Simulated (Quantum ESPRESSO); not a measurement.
# Bands by layer and vacuum level of the (100) face of bcc Ba (4-atom slab), part 6 of 9

Aim: the bands that angle-resolved photoemission would see on the (100) face of bcc Ba (4-atom slab), and the vacuum level.

Quantum ESPRESSO 7.5; DFT, PBE, plane waves, ultrasoft GBRV pseudopotentials, scalar-relativistic (the session's first sound run).

So far. Step 2 (The crystal that the slab is cut from: self-consistent …): The run ends at a pressure of 0.01 GPa. Step 4 (Projected DOS and spectra): At the Fermi level the DOS is 1.20 states/eV a cell, and on the broadened curves Ba 5d holds 77 % of the total there.

## Step 8: Projected DOS and spectra

projwfc.x splits the states by atom and shell, which the spectra need, since each shell has its own cross section.

File projwfc.in:

```
&projwfc
  prefix = 'pes'
  outdir = './tmp'
  filpdos = 'pes'
  ngauss = 0
  degauss = 0.01102
  DeltaE = 0.05
  Emin = -28.17
  Emax = 13.83
/
```

Launch:

```bash
$ OMP_NUM_THREADS=1 mpirun -n 4 projwfc.x -in projwfc.in > projwfc.out
```

Log:

```text
[banner, memory and clock lines left out]
Program PROJWFC v.7.5 starts

          URL

     ./tmp/pes.save/

     IMPORTANT: XC functional enforced from input :
     Exchange-correlation= PBE
                           (   1   4   3   4   0   0   0)
     Any further DFT definition will be discarded
     Please, verify this is what you really want

     negative rho (up, down):  3.525E-01 0.000E+00

     Gaussian broadening (read from input): ngauss,degauss=   0    0.011020

     Calling projwave ....
     one sub-group per band group will be used

     linear algebra parallelized on   4 procs

  Problem Sizes
  natomwfc =           52
  nx       =           26
  nbnd     =           36
  nkstot   =           15
  npwx     =         3754
  nkb      =          100

     Atomic states used for projection
     (read from pseudopotential files):

     state #   1: atom   1 (Ba ), wfc  1 (l=0 m= 1)
     state #   2: atom   1 (Ba ), wfc  2 (l=1 m= 1)
     state #   3: atom   1 (Ba ), wfc  2 (l=1 m= 2)
     state #   4: atom   1 (Ba ), wfc  2 (l=1 m= 3)
     state #   5: atom   1 (Ba ), wfc  3 (l=2 m= 1)
     state #   6: atom   1 (Ba ), wfc  3 (l=2 m= 2)
     state #   7: atom   1 (Ba ), wfc  3 (l=2 m= 3)
     state #   8: atom   1 (Ba ), wfc  3 (l=2 m= 4)
     state #   9: atom   1 (Ba ), wfc  3 (l=2 m= 5)
     state #  10: atom   1 (Ba ), wfc  4 (l=0 m= 1)
     state #  11: atom   1 (Ba ), wfc  5 (l=1 m= 1)
     state #  12: atom   1 (Ba ), wfc  5 (l=1 m= 2)
     state #  13: atom   1 (Ba ), wfc  5 (l=1 m= 3)
     state #  14: atom   2 (Ba ), wfc  1 (l=0 m= 1)
     state #  15: atom   2 (Ba ), wfc  2 (l=1 m= 1)
     state #  16: atom   2 (Ba ), wfc  2 (l=1 m= 2)
[...]
state #  45: atom   4 (Ba ), wfc  3 (l=2 m= 2)
     state #  46: atom   4 (Ba ), wfc  3 (l=2 m= 3)
     state #  47: atom   4 (Ba ), wfc  3 (l=2 m= 4)
     state #  48: atom   4 (Ba ), wfc  3 (l=2 m= 5)
     state #  49: atom   4 (Ba ), wfc  4 (l=0 m= 1)
     state #  50: atom   4 (Ba ), wfc  5 (l=1 m= 1)
     state #  51: atom   4 (Ba ), wfc  5 (l=1 m= 2)
     state #  52: atom   4 (Ba ), wfc  5 (l=1 m= 3)

 k =   0.0000000000  0.0000000000  0.0000000000
==== e(   1) =   -27.75871 eV ====
     psi = 0.468*[#   1]+0.468*[#  40]+0.018*[#  24]+0.018*[#  37]+0.013*[#  23]
          +0.013*[#  36]
    |psi|^2 = 1.000
==== e(   2) =   -27.75866 eV ====
     psi = 0.459*[#   1]+0.459*[#  40]+0.035*[#  24]+0.035*[#  37]+0.004*[#  23]
          +0.004*[#  36]+0.001*[#  11]+0.001*[#  50]
    |psi|^2 = 1.000
==== e(   3) =   -27.01624 eV ====
     psi = 0.443*[#  14]+0.443*[#  27]+0.021*[#  11]+0.021*[#  50]+0.021*[#  24]
          +0.021*[#  37]+0.013*[#  10]+0.013*[#  49]+0.001*[#  23]+0.001*[#  36]

    |psi|^2 = 1.000
==== e(   4) =   -26.97887 eV ====
     psi = 0.443*[#  14]+0.443*[#  27]+0.021*[#  24]+0.021*[#  37]+0.020*[#  23]
          +0.020*[#  36]+0.011*[#  11]+0.011*[#  50]+0.004*[#  10]+0.004*[#  49]

    |psi|^2 = 1.000
==== e(   5) =   -12.94964 eV ====
     psi = 0.484*[#   2]+0.484*[#  41]+0.006*[#  15]+0.006*[#  28]+0.005*[#  24]
          +0.005*[#  37]+0.003*[#  23]+0.003*[#  36]+0.002*[#  18]+0.002*[#  31]

    |psi|^2 = 1.000
==== e(   6) =   -12.94540 eV ====
     psi = 0.491*[#   2]+0.491*[#  41]+0.004*[#  23]+0.004*[#  36]+0.004*[#  15]
          +0.004*[#  28]
    |psi|^2 = 1.000
==== e(   7) =   -12.84557 eV ====
     psi = 0.240*[#   3]+0.240*[#   4]+0.240*[#  42]+0.240*[#  43]+0.006*[#  12]
          +0.006*[#  13]+0.006*[#  51]+0.006*[#  52]+0.003*[#  16]+0.003*[#  17]
          +0.003*[#  29]+0.003*[#  30]
    |psi|^2 = 1.000
==== e(   8) =   -12.84557 eV ====
     psi = 0.240*[#   3]+0.240*[#   4]+0.240*[#  42]+0.240*[#  43]+0.006*[#  12]
          +0.006*[#  13]+0.006*[#  51]+0.006*[#  52]+0.003*[#  16]+0.003*[#  17]
          +0.003*[#  29]+0.003*[#  30]
    |psi|^2 = 1.000
==== e(   9) =   -12.84413 eV ====
     psi = 0.240*[#   3]+0.240*[#   4]+0.240*[#  42]+0.240*[#  43]+0.007*[#  12]
          +0.007*[#  13]+0.007*[#  51]+0.007*[#  52]+0.002*[#  16]+0.002*[#  17]
          +0.002*[#  29]+0.002*[#  30]+0.001*[#  19]+0.001*[#  20]+0.001*[#  32]
          +0.001*[#  33]
    |psi|^2 = 1.000
==== e(  10) =   -12.84413 eV ====
     psi = 0.240*[#   3]+0.240*[#   4]+0.240*[#  42]+0.240*[#  43]+0.007*[#  12]
          +0.007*[#  13]+0.007*[#  51]+0.007*[#  52]+0.002*[#  16]+0.002*[#  17]
          +0.002*[#  29]+0.002*[#  30]+0.001*[#  19]+0.001*[#  20]+0.001*[#  32]
          +0.001*[#  33]
    |psi|^2 = 1.000
==== e(  11) =   -12.27938 eV ====
     psi = 0.484*[#  15]+0.484*[#  28]+0.005*[#  23]+0.005*[#  36]+0.003*[#  10]
          +0.003*[#  49]+0.003*[#   2]+0.003*[#  41]+0.002*[#   5]+0.002*[#  44]
          +0.001*[#  18]+0.001*[#  24]+0.001*[#  31]+0.001*[#  37]
    |psi|^2 = 1.000
==== e(  12) =   -12.19999 eV ====
     psi = 0.241*[#  16]+0.241*[#  17]+0.241*[#  29]+0.241*[#  30]+0.003*[#  25]
          +0.003*[#  26]+0.003*[#  38]+0.003*[#  39]+0.002*[#   3]+0.002*[#   4]
          +0.002*[#  42]+0.002*[#  43]+0.002*[#  12]+0.002*[#  13]+0.002*[#  51]
          +0.002*[#  52]+0.001*[#   6]+0.001*[#   7]+0.001*[#  45]+0.001*[#  46]

    |psi|^2 = 1.000
==== e(  13) =   -12.19999 eV ====
     psi = 0.241*[#  16]+0.241*[#  17]+0.241*[#  29]+0.241*[#  30]+0.003*[#  25]
          +0.003*[#  26]+0.003*[#  38]+0.003*[#  39]+0.002*[#   3]+0.002*[#   4]
          +0.002*[#  42]+0.002*[#  43]+0.002*[#  12]+0.002*[#  13]+0.002*[#  51]
          +0.002*[#  52]+0.001*[#   6]+0.001*[#   7]+0.001*[#  45]+0.001*[#  46]

    |psi|^2 = 1.000
==== e(  14) =   -12.11758 eV ====
     psi = 0.473*[#  15]+0.473*[#  28]+0.009*[#  10]+0.009*[#  49]+0.006*[#   2]
[...]
+0.002*[#  24]+0.002*[#  37]
    |psi|^2 = 1.000
==== e(  15) =   -12.04296 eV ====
     psi = 0.235*[#  16]+0.235*[#  17]+0.235*[#  29]+0.235*[#  30]+0.012*[#  25]
[...]
+0.001*[#  42]+0.001*[#  43]
    |psi|^2 = 1.000
==== e(  16) =   -12.04296 eV ====
     psi = 0.235*[#  16]+0.235*[#  17]+0.235*[#  29]+0.235*[#  30]+0.012*[#  25]
[...]
+0.001*[#  42]+0.001*[#  43]
    |psi|^2 = 1.000
[...]
+0.002*[#   2]+0.002*[#  41]
[...]
+0.003*[#  50]+0.002*[#  18]+0.002*[#  31]
[...]
+0.002*[#  27]+0.002*[#  15]+0.002*[#  28]
[...]
psi = 0.321*[#  21]+0.321*[#  34]+0.178*[#   8]+0.178*[#  47]
[...]
psi = 0.391*[#   8]+0.391*[#  47]+0.105*[#  21]+0.105*[#  34]
[...]
+0.002*[#  14]+0.002*[#  27]+0.001*[#  15]+0.001*[#  28]
[...]
+0.002*[#  28]
[...]
+0.001*[#  30]
[...]
psi = 0.365*[#  21]+0.365*[#  34]+0.105*[#   8]+0.105*[#  47]
[...]
psi = 0.401*[#   9]+0.401*[#  48]+0.094*[#  22]+0.094*[#  35]
[...]
psi = 0.300*[#   9]+0.300*[#  48]+0.186*[#  22]+0.186*[#  35]
[...]
k =   0.0000000000  0.1250000000  0.0000000000
[...]
+0.001*[#  12]+0.001*[#  13]+0.001*[#  51]+0.001*[#  52]
[...]
+0.001*[#  10]+0.001*[#  11]+0.001*[#  49]+0.001*[#  50]
[...]
+0.002*[#  52]
[...]
+0.001*[#  12]+0.001*[#  13]+0.001*[#  51]+0.001*[#  52]
[...]
+0.003*[#  28]
[...]
+0.001*[#  28]
[...]
+0.002*[#  30]
[...]
+0.003*[#  29]+0.003*[#  30]
[...]
+0.001*[#  33]
[...]
+0.001*[#  51]+0.001*[#  52]+0.001*[#  18]+0.001*[#  31]
[...]
+0.003*[#  11]+0.003*[#  50]+0.001*[#  21]+0.001*[#  34]
[...]
+0.002*[#  52]
[...]
+0.001*[#   4]+0.001*[#  42]+0.001*[#  43]
[...]
+0.001*[#  41]+0.001*[#  11]+0.001*[#  50]
[...]
+0.001*[#  42]+0.001*[#  43]
[...]
+0.001*[#   2]+0.001*[#  41]
[...]
+0.002*[#  28]
[...]
+0.003*[#  13]+0.003*[#  51]+0.003*[#  52]
[...]
+0.001*[#  44]
[...]
+0.001*[#  51]+0.001*[#  52]
[...]
+0.001*[#  28]+0.001*[#  14]+0.001*[#  27]
[...]
+0.002*[#  38]+0.002*[#  39]
[...]
+0.001*[#  12]+0.001*[#  13]+0.001*[#  51]+0.001*[#  52]
[...]
+0.023*[#  45]+0.023*[#  46]
[...]
+0.001*[#  39]
[...]
+0.001*[#  38]+0.001*[#  39]
[...]
k =   0.0000000000  0.2500000000  0.0000000000
[...]
+0.002*[#  31]+0.001*[#  23]+0.001*[#  36]
[...]
+0.001*[#  38]+0.001*[#  39]+0.001*[#  15]+0.001*[#  28]
[...]
+0.001*[#  29]+0.001*[#  30]+0.001*[#  49]
[...]
+0.002*[#  29]+0.002*[#  30]
[...]
+0.010*[#  13]+0.010*[#  51]+0.010*[#  52]
[...]
+0.002*[#  52]+0.001*[#   5]+0.001*[#  44]
[...]
+0.005*[#  10]+0.005*[#  49]+0.002*[#  21]+0.002*[#  34]
[...]
+0.001*[#  12]+0.001*[#  13]+0.001*[#  51]+0.001*[#  52]
[...]
+0.014*[#  26]+0.014*[#  38]+0.014*[#  39]
[...]
+0.004*[#  15]+0.004*[#  28]+0.002*[#   1]+0.002*[#  40]
[...]
+0.003*[#  38]+0.003*[#  39]+0.002*[#  15]+0.002*[#  28]
[...]
+0.005*[#  34]+0.001*[#  18]+0.001*[#  31]
[...]
+0.001*[#  37]+0.001*[#  10]+0.001*[#  49]
[...]
k =   0.0000000000  0.3750000000  0.0000000000
[...]
+0.002*[#   6]+0.002*[#   7]+0.002*[#  45]+0.002*[#  46]
[...]
+0.002*[#  45]+0.002*[#  46]+0.002*[#  11]+0.002*[#  50]
[...]
+0.001*[#  24]+0.001*[#  37]+0.001*[#  23]+0.001*[#  36]
[...]
k =   0.0000000000 -0.5000000000  0.0000000000
[...]
k =   0.1250000000  0.1250000000  0.0000000000
[...]
k =   0.1250000000  0.2500000000  0.0000000000
[...]
+0.002*[#  52]+0.001*[#  21]+0.001*[#  34]
[...]
+0.001*[#  13]+0.001*[#  51]+0.001*[#  52]
[...]
+0.003*[#  39]+0.002*[#   1]+0.002*[#  40]
[...]
+0.001*[#  48]+0.001*[#  34]
[...]
[... cut ...]
-12.29053 eV ====
[...]
+0.001*[#  39]+0.001*[#  44]
[...]
+0.002*[#  45]+0.002*[#  46]
[...]
+0.001*[#  30]+0.001*[#  40]
[...]
+0.002*[#  36]+0.001*[#  10]+0.001*[#  49]
[...]
+0.002*[#  17]+0.002*[#  29]+0.002*[#  30]
[...]
+0.001*[#  16]+0.001*[#  17]+0.001*[#  29]+0.001*[#  30]
[...]
+0.006*[#   5]+0.006*[#  44]+0.003*[#  15]+0.003*[#  28]
[...]
+0.004*[#  39]
[...]
+0.015*[#  19]+0.015*[#  20]+0.015*[#  32]+0.015*[#  33]
[...]
+0.003*[#  31]
[...]
+0.002*[#  46]+0.001*[#   2]+0.001*[#  41]
[...]
+0.047*[#  45]+0.047*[#  46]
[...]
+0.001*[#  32]+0.001*[#  33]
[...]
k =   0.2500000000  0.3750000000  0.0000000000
[...]
+0.001*[#  20]+0.001*[#  32]+0.001*[#  33]
[...]
+0.001*[#  35]
[...]
+0.001*[#  24]+0.001*[#  32]+0.001*[#  33]+0.001*[#  37]
[...]
+0.001*[#  33]
[...]
+0.001*[#  12]+0.001*[#  13]+0.001*[#  51]+0.001*[#  52]
[...]
+0.001*[#  52]
[...]
+0.002*[#  49]+0.002*[#   8]+0.002*[#  47]
[...]
==== e(  10) =   -12.87630 eV ====
     psi = 0.240*[#   3]+0.240*[#   4]+0.240*[#  42]+0.240*[#  43]+0.004*[#   2]
[...]
+0.001*[#  24]+0.001*[#  32]+0.001*[#  33]+0.001*[#  37]
    |psi|^2 = 1.000
==== e(  11) =   -12.29819 eV ====
     psi = 0.220*[#  15]+0.220*[#  28]+0.128*[#  16]+0.128*[#  17]+0.128*[#  29]
[...]
+0.001*[#  32]+0.001*[#  33]
    |psi|^2 = 1.000
==== e(  12) =   -12.27869 eV ====
     psi = 0.199*[#  16]+0.199*[#  17]+0.199*[#  29]+0.199*[#  30]+0.069*[#  15]
[...]
+0.001*[#  45]+0.001*[#  46]
    |psi|^2 = 1.000
==== e(  13) =   -12.19576 eV ====
     psi = 0.240*[#  15]+0.240*[#  28]+0.115*[#  16]+0.115*[#  17]+0.115*[#  29]
[...]
+0.001*[#  46]
    |psi|^2 = 1.000
==== e(  14) =   -12.13976 eV ====
     psi = 0.236*[#  15]+0.236*[#  28]+0.118*[#  16]+0.118*[#  17]+0.118*[#  29]
[...]
+0.001*[#  36]
    |psi|^2 = 1.000
==== e(  15) =   -12.06867 eV ====
     psi = 0.163*[#  15]+0.163*[#  28]+0.157*[#  16]+0.157*[#  17]+0.157*[#  29]
[...]
+0.004*[#  38]+0.004*[#  39]+0.002*[#   9]+0.002*[#  48]
    |psi|^2 = 1.000
==== e(  16) =   -12.06728 eV ====
     psi = 0.228*[#  16]+0.228*[#  17]+0.228*[#  29]+0.228*[#  30]+0.020*[#  15]
[...]
+0.001*[#  32]+0.001*[#  33]+0.001*[#   6]+0.001*[#   7]+0.001*[#  45]
          +0.001*[#  46]
    |psi|^2 = 1.000
==== e(  17) =     0.78529 eV ====
     psi = 0.108*[#  23]+0.108*[#  36]+0.065*[#  10]+0.065*[#  49]+0.059*[#  25]
          +0.059*[#  26]+0.059*[#  38]+0.059*[#  39]+0.040*[#  22]+0.040*[#  35]
          +0.036*[#  12]+0.036*[#  13]+0.036*[#  51]+0.036*[#  52]+0.024*[#   9]
          +0.024*[#  48]+0.015*[#  14]+0.015*[#  27]+0.010*[#  18]+0.010*[#  31]
          +0.007*[#   5]+0.007*[#  44]+0.007*[#  11]+0.007*[#  50]+0.005*[#   6]
          +0.005*[#   7]+0.005*[#  45]+0.005*[#  46]+0.004*[#   1]+0.004*[#  16]
          +0.004*[#  17]+0.004*[#  29]+0.004*[#  30]+0.004*[#  40]+0.004*[#  21]
          +0.004*[#  34]+0.002*[#   8]+0.002*[#  47]+0.002*[#   2]+0.002*[#  41]
          +0.001*[#   3]+0.001*[#   4]+0.001*[#  42]+0.001*[#  43]
    |psi|^2 = 0.998
==== e(  18) =     1.29571 eV
```

Elapsed: 2.1 s, on 4 MPI ranks of Intel Xeon 6975P-C (Granite Rapids), shared host.

This step gave:

| Quantity | Value |
| --- | --- |
| DOS at the Fermi level | 6.412 states/eV/cell |

The DOS has structure finer than the step of the table below, so its rows give means over 2 eV, whole bins alone (the curve runs from -30.0 to 2.23 eV). Peaks (eV: height): total -29.6: 14.6, -14.8: 38.6, -14.0: 31.8, 1.3: 18.6; Ba 5d 0.7: 10.1, 1.3: 14.0; Ba 6p -14.0: 0.935, -0.6: 1.76, 0.6: 3.04, 1.3: 3.69; Ba 6s -2.3: 0.670, -1.4: 1.27, -0.6: 1.82, 1.2: 0.442; Ba 5s -29.6: 13.7, -28.8: 11.9.

Table of DOS by E, zero at the Fermi level; means over each step; values in states/eV/cell:

```
E (eV)  total   Ba 5d    Ba 6p   Ba 6s  Ba 5s   Ba 5p
   -28   1.85  0.0256    0.114  0.0316   1.68  2.4e-4
   -26      0       0        0       0      0       0
   -24      0       0        0       0      0       0
   -22      0       0        0       0      0       0
   -20      0       0        0       0      0       0
   -18      0       0        0       0      0       0
   -16  0.100  5.6e-4  0.00170  3.4e-4      0  0.0978
   -14   11.9  0.0951    0.285  0.0474      0    11.5
   -12      0       0        0       0      0       0
   -10      0       0        0       0      0       0
    -8      0       0        0       0      0       0
    -6      0       0        0       0      0       0
    -4      0       0        0       0      0       0
    -2   1.08   0.101    0.356   0.618      0       0
     0   8.35    5.74     1.88   0.668      0       0
```

Simulated valence spectra by photon energy, shown to 13 eV, since a deeper line would dwarf them at some energies; the 100 % can be that line's tail at the edge; this run's widths, added to any smearing of the DOS itself: Gaussian 0.6 eV, Lorentzian 0.05 eV plus 0.03 an eV of depth. Table of intensity by binding energy, zero at the Fermi level; values in % of the maximum within 13 eV:

```
binding energy (eV)  21.2 eV  100 eV  1486.7 eV  5950 eV  9251.7 eV
               -1.0    0.664    1.10       1.23    0.934      0.924
               -0.5     6.20    4.01       5.99     2.86       2.42
                0.0     65.7    35.5       57.2     23.7       18.8
                0.5     92.7    58.6       85.2     39.7       34.1
                1.0     35.1    33.6       38.7     23.7       23.2
                1.5     7.82    18.2       14.7     13.4       14.9
                2.0     1.98    10.7       7.33     8.21       9.53
                2.5    0.551    5.11       3.49     4.06       4.71
                3.0    0.215    1.84       1.57     1.62       1.73
                3.5    0.133    1.48       1.36     1.37       1.42
                4.0   0.0941    1.52       1.41     1.42       1.47
                4.5   0.0707    1.62       1.50     1.52       1.57
                5.0   0.0552    1.75       1.63     1.66       1.70
                5.5   0.0444    1.92       1.79     1.82       1.87
                6.0   0.0365    2.13       1.99     2.02       2.07
                6.5   0.0305    2.38       2.22     2.26       2.31
                7.0   0.0259    2.68       2.51     2.56       2.61
                7.5   0.0223    3.06       2.87     2.92       2.97
                8.0   0.0194    3.53       3.32     3.37       3.42
                8.5   0.0170    4.12       3.89     3.94       4.00
                9.0   0.0151    4.89       4.62     4.68       4.74
                9.5   0.0134    5.91       5.61     5.66       5.73
               10.0   0.0120    7.31       6.96     7.02       7.08
               10.5   0.0108    9.32       8.90     8.96       9.02
               11.0  0.00983    12.3       11.8     11.9       11.9
               11.5        -    17.2       16.6     16.6       16.7
               12.0        -    25.9       25.1     25.2       25.2
               12.5        -    44.4       43.6     43.6       43.7
```

Maxima picked by a test of local sharpness, so broad peaks and shoulders can be missing; peaks within 0.45 eV of a curve's cut are left out. Valence peaks, by row:

```
photon energy (eV)  binding energy (eV)  height (% of the maximum within 13 eV)  main shell  its share (%)
              21.2               0.3471                                     100       Ba 5d          98.52
               100                29.35                                   320.1       Ba 5s          99.33
               100                 14.6                                   941.8       Ba 5p          99.66
               100               0.4471                                   59.56       Ba 5d          66.57
              1487                 29.2                                   230.2       Ba 5s          98.99
              1487                 14.5                                   860.5       Ba 5p          99.55
              1487               0.3471                                   89.51       Ba 5d          87.71
              5950                 29.2                                   319.2       Ba 5s          99.42
              5950                 14.5                                   855.9       Ba 5p           99.7
              5950               0.4471                                   40.18       Ba 5d          62.49
              9252                 29.2                                   395.2       Ba 5s          99.53
              9252                 14.5                                   854.7       Ba 5p           99.7
              9252               0.4971                                   34.28       Ba 5d          46.62
```

Sums over each group's atoms; left-over states aren't shared out by site. Site centres, by row:

```
       group  element  shell  occupied states  centre of occupied part (eV)  centre up to the window's top (eV)
     layer 1       Ba     5s            1.881                        -29.58                              -29.58
     layer 1       Ba     6s           0.7234                        -2.071                              -1.352
     layer 1       Ba     5p            5.832                        -14.72                              -14.72
     layer 1       Ba     6p           0.6722                        -5.993                             -0.9285
     layer 1       Ba     5d           0.7764                        -1.663                              0.8067
     layer 2       Ba     5s            1.815                        -28.82                              -28.82
     layer 2       Ba     6s           0.5706                        -3.516                              -3.072
     layer 2       Ba     5p            5.737                           -14                                 -14
     layer 2       Ba     6p           0.8817                            -8                              -4.183
     layer 2       Ba     5d            1.098                        -1.893                               0.266
     layer 3       Ba     5s            1.815                        -28.82                              -28.82
     layer 3       Ba     6s           0.5706                        -3.516                              -3.072
     layer 3       Ba     5p            5.737                           -14                                 -14
     layer 3       Ba     6p           0.8817                            -8                              -4.183
     layer 3       Ba     5d            1.098                        -1.893                               0.266
other layers       Ba     5s            1.881                        -29.58                              -29.58
other layers       Ba     6s           0.7234                        -2.071                              -1.352
other layers       Ba     5p            5.832                        -14.72                              -14.72
other layers       Ba     6p           0.6722                        -5.993                             -0.9285
other layers       Ba     5d           0.7764                        -1.663                              0.8067
```

Window up to 2.2 eV. Shell moments, by row:

```
element  shell  occupied states an atom  centre of occupied part (eV)  rms width of occupied part (eV)  centre up to the window's top (eV)  rms width up to the window's top (eV)
     Ba     5s                    1.848                        -29.21                           0.3949                              -29.21                                 0.3949
     Ba     6s                    0.647                        -2.708                              5.9                               -2.05                                  5.581
     Ba     5p                    5.785                        -14.37                           0.4175                              -14.37                                 0.4175
     Ba     6p                   0.7769                        -7.132                            10.11                              -2.218                                   7.52
     Ba     5d                   0.9374                        -1.798                            5.176                              0.5914                                   2.45
```

The spectra weight each projected shell by its atomic cross section (Dirac–Hartree–Slater) and angular factor, for linear light with the analyser at 54.7° from the polarisation. Broadening, on top of any smearing of the DOS itself: a Gaussian of 0.6 eV and a Lorentzian of 0.05 eV plus 0.03 times the binding energy (full widths), Fermi edge at 300 K. Each atom is damped by exp[−depth/(λ cos θ)], θ = 0° from the normal, λ from the universal curve. Curves are cut 10 eV under the photon energy, above any shell that the free atom's threshold puts out of reach, or at the lower edge of the window: 11.2 eV at 21.2 eV, 30 eV at 100 eV, 30 eV at 1486.7 eV, 30 eV at 5950 eV and 30 eV at 9251.7 eV. Dipole terms alone, which is rough above 3 keV; no background, satellites or final-state effects.

(Continued in part 7 of 9.)

[Logs are printed without paths, hosts, clocks, repeated set-up lines and the standing remarks that a program may print on its own settings, such as how far it seeks lower states.]

[Hosts, paths, dates, database ids (printed as entryN), source tags and the programs' standing remarks are cut or masked in the printed files.]

[Maps of the electrostatic potential energy from the unnamed code leave out the sawtooth potential of an applied field or a dipole correction, so their vacuum need not be flat; work functions include it.]
